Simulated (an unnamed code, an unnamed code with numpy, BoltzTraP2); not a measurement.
# Strain and the band edges of AgCl, part 2 of 2

Wanted: volume and shear deformation potentials of AgCl, with elastic constants from the same runs. The cell was relaxed beforehand at this level; its volume lies 10.1 % under that of the starting entry.

unnamed code; DFT LDA, scalar-relativistic, plane waves, PAW.

So far. Step 5 (Strained cell: uniform, -0.5 %): The pressure is 1.20 GPa.

## Step 10: Strained cell: along z, +0.5 %

A stretch along z gives the potentials and stresses for that axis.

The cell differs from the one that the last finished run ended in (a 5.596 → 5.621 Å, b 5.596 → 5.621 Å, c 3.767 → 3.786 Å).

File input.yaml:

```yaml
crystal:
  lattice:
    - [1.8316253848, -5.31462781, 0.0]
    - [1.8316253848, 5.31462781, 0.0]
    - [0.0, 0.0, 3.786290835]
  atoms:
    - { symbol: Ag, position: [0.3996403284, 0.6003596716, 0.75] }
    - { symbol: Ag, position: [0.6003596716, 0.3996403284, 0.25] }
    - { symbol: Cl, position: [0.8634009932, 0.1365990068, 0.25] }
    - { symbol: Cl, position: [0.1365990068, 0.8634009932, 0.75] }
kpoints:
  mp_grid: { grid: [8, 8, 8] }
hamiltonian:
  xc: lda
scf:
  occupations: { method: gaussian, width: 0.01 }
  n_extra_bands: 7
output:
  forces: true
  stress: true
  eigenvalues: true
  eigenstates: { kpoints: [[0.0, 0.0, 0.0], [-0.243851451, -0.243877297, 0.0]] }
  write_potential: true
  volumetric_format: npy
relax:
  adjacent_minimum: "off"
  f_tol: 0.002
  max_steps: 30
```

Started as:

```sh
dft run input.yaml --threads 2 --pin off --max-ram 5120MiB --backend cpu --events-out ev --progress --plain --runs-dir out
```

Numbers of over 12 decimals in the logs are rounded to 6 here.

Output:

```text
[...]
Crystal: 4 atoms, lattice volume = 73.715 Å³
Basis set: ecut = 420 eV, 1431 PW (Γ)
Bands: 33, of which v1, the nominal top of the filled ones, is band 26 counted from 1 (25 counted from 0)
Symmetry: 8 space group operations
[...]
k-points: 105 of 512
[...]
--- Relaxed structure (3 steps of the walk, 3 accepted, 0 SCFs on fresh bases) ---
  F+E_penalty+E_count = -17005.82120338 eV   max|allowed force component| = 4.817e-5 eV/Å
  atoms:
    - { symbol: Ag, position: [0.399647, 0.600353, 0.75] }
    - { symbol: Ag, position: [0.600353, 0.399647, 0.250000] }
    - { symbol: Cl, position: [0.863559, 0.136441, 0.250000] }
    - { symbol: Cl, position: [0.136441, 0.863559, 0.75] }
[key lines of the parts left out:]
SCF converged after 4 iterations
Free energy (F): -17005.821203 eV
Fermi energy:    10.347958 eV
P = ⅓ Tr σ = -0.4151 GPa (-4.151 kbar)
```

Elapsed: 15 s, on 2 threads of Intel Xeon Platinum 8488C (Sapphire Rapids), shared host; peak memory 0.53 GiB; 28 s of CPU time.

From the run's Fermi level; bands 1 to 26 are filled. Levels at the listed points:

```tsv
k1	k2	k3	band 24 (eV)	band 25 (eV)	band 26 (eV)	band 27 (eV)	band 28 (eV)	band 29 (eV)
0	0	0	-2.173	-1.859	-1.686	0.1371	2.808	7.817
-0.2439	-0.2439	0	-1.057	-0.2761	-0.1349	2.537	5.018	5.101
```

## Step 11: Strained cell: along z, -0.5 %

The same strain reversed: the difference of the two runs gives the linear term.

The cell differs from the one that the last finished run ended in (c 3.786 → 3.749 Å).

input.yaml: that of step 10 with these lines changed.

```diff
@@ -4,3 +4,3 @@
     - [1.8316253848, 5.31462781, 0.0]
-    - [0.0, 0.0, 3.786290835]
+    - [0.0, 0.0, 3.7486162993]
   atoms:
```

Output:

```text
[...]
Crystal: 4 atoms, lattice volume = 72.981 Å³
Basis set: ecut = 420 eV, 1431 PW (Γ)
Bands: 33, of which v1, the nominal top of the filled ones, is band 26 counted from 1 (25 counted from 0)
Symmetry: 8 space group operations
[...]
k-points: 105 of 512
[...]
--- Relaxed structure (3 steps of the walk, 3 accepted, 0 SCFs on fresh bases) ---
  F+E_penalty+E_count = -17005.82116316 eV   max|allowed force component| = 3.760e-4 eV/Å
  atoms:
    - { symbol: Ag, position: [0.399599, 0.600401, 0.750000] }
    - { symbol: Ag, position: [0.600401, 0.399599, 0.250000] }
    - { symbol: Cl, position: [0.863255, 0.136745, 0.250000] }
    - { symbol: Cl, position: [0.136745, 0.863255, 0.750000] }
[key lines of the parts left out:]
SCF converged after 4 iterations
Free energy (F): -17005.821163 eV
Fermi energy:    10.553397 eV
P = ⅓ Tr σ = 0.4314 GPa (4.314 kbar)
```

Wall time 13 s (2 threads); peak memory 0.53 GiB.

From the run's Fermi level; bands 1 to 26 are filled. Levels at the listed points:

```tsv
k1	k2	k3	band 24 (eV)	band 25 (eV)	band 26 (eV)	band 27 (eV)	band 28 (eV)	band 29 (eV)
0	0	0	-2.217	-1.89	-1.732	0.1394	2.815	7.791
-0.2439	-0.2439	0	-1.097	-0.2819	-0.1371	2.479	5.049	5.119
```

## Step 12: Deformation potentials

Levels of different cells share no zero. Differences between bands need none; single edges are taken against the potential at the nuclei and a deep semicore band.

This step: DFT LDA, scalar-relativistic, plane waves, PAW (unnamed code with numpy post-processing).

Numbers from this step:

- modulus for uniform scaling (Voigt): 76.8 GPa
- conduction volume potential: -4.55 eV, from the deepest semicore band
- valence volume potential: -3.769 eV, from the deepest semicore band
- longitudinal constants: 108.1, 77.3, 103.4 GPa, along x, y and z of the run's Cartesian frame, ions relaxed
- effective acoustic potentials: 4.96, 4.31 eV, electrons and holes, as the scattering model takes them: the volume part, with a shear part where a uniaxial potential or b and d were obtained; below cubic symmetry the r.m.s. over the strain directions that were run, each counted once
- bulk modulus: 68.5 GPa
- volume deformation potential of the gap: -0.781 eV, dE_gap/dlnV
- pressure coefficient of the gap: 16.3 meV/GPa

Central differences at +-0.005; hydro per unit volume strain; mean over a degenerate set; potential at the nuclei: smooth potential under a Gaussian of 0.2 Å, mean over atoms; neither reference gives absolute potentials. Deformation, by row:

```tsv
strain	band	point	kx (Å⁻¹)	ky (Å⁻¹)	kz (Å⁻¹)	dE/d(strain), from the electrostatic potential at the nuclei (eV)	the same from the deepest semicore band (eV)	lowest branch less the mean (eV)	highest branch less the mean (eV)
hydro	conduction	Γ	0	0	0	-4.533	-4.55	-	-
hydro	valence	Γ-SIGMA_0 0.87	-0.837	0	0	-3.752	-3.769	-	-
xx	conduction	Γ	0	0	0	-6.338	-6.153	-	-
xx	valence	Γ-SIGMA_0 0.87	-0.837	0	0	-5.451	-5.267	-	-
yy	conduction	Γ	0	0	0	-1.786	-1.862	-	-
yy	valence	Γ-SIGMA_0 0.87	-0.837	0	0	-0.627	-0.703	-	-
zz	conduction	Γ	0	0	0	-5.462	-5.702	-	-
zz	valence	Γ-SIGMA_0 0.87	-0.837	0	0	-5.002	-5.241	-	-
```

One per cent more volume, by uniform scaling, moves the gap of 0.27 eV by -8 meV.

## Step 13: Outcome

```yaml
modulus_for_uniform_scaling_voigt: 76.8 GPa
conduction_volume_potential: -4.55 eV, from the deepest semicore band
valence_volume_potential: -3.769 eV, from the deepest semicore band
longitudinal_constants: 108.1, 77.3, 103.4 GPa, along x, y and z of the run's Cartesian frame, ions relaxed
effective_acoustic_potentials: 4.96, 4.31 eV, electrons and holes, as the scattering model takes them: the volume part, with a shear part where a uniaxial potential or b and d were obtained; below cubic symmetry the r.m.s. over the strain directions that were run, each counted once
bulk_modulus: 68.5 GPa
volume_deformation_potential_of_the_gap: -0.781 eV, dE_gap/dlnV
pressure_coefficient_of_the_gap: 16.3 meV/GPa
```

**Reading.** The gap changes by -0.78 eV per unit of uniform volume strain, and by 16 meV per GPa of hydrostatic pressure. Uniform shrinking of the cell opens the gap. Pressure strains the axes unevenly, so the pressure coefficient follows from the strain along each axis and is not the volume potential over the bulk modulus. Differences between bands need no reference. Shifts of a single edge depend on the reference, and neither one used here is absolute. Spin–orbit coupling is left out, which can shift and split bands of the heavier elements. Below cubic symmetry pressure strains the axes unequally, so the pressure coefficient is built from the potentials along the axes and differs from −a/B.

[Launcher and loader lines and one remark on files are left out of these logs.]

[Logs are printed without paths, hosts, clocks, repeated set-up lines and the standing remarks that a program may print on its own settings, such as how far it seeks lower states.]

[Hosts, paths, dates, database ids (printed as entryN), source tags and the programs' standing remarks are cut or masked in the printed files.]
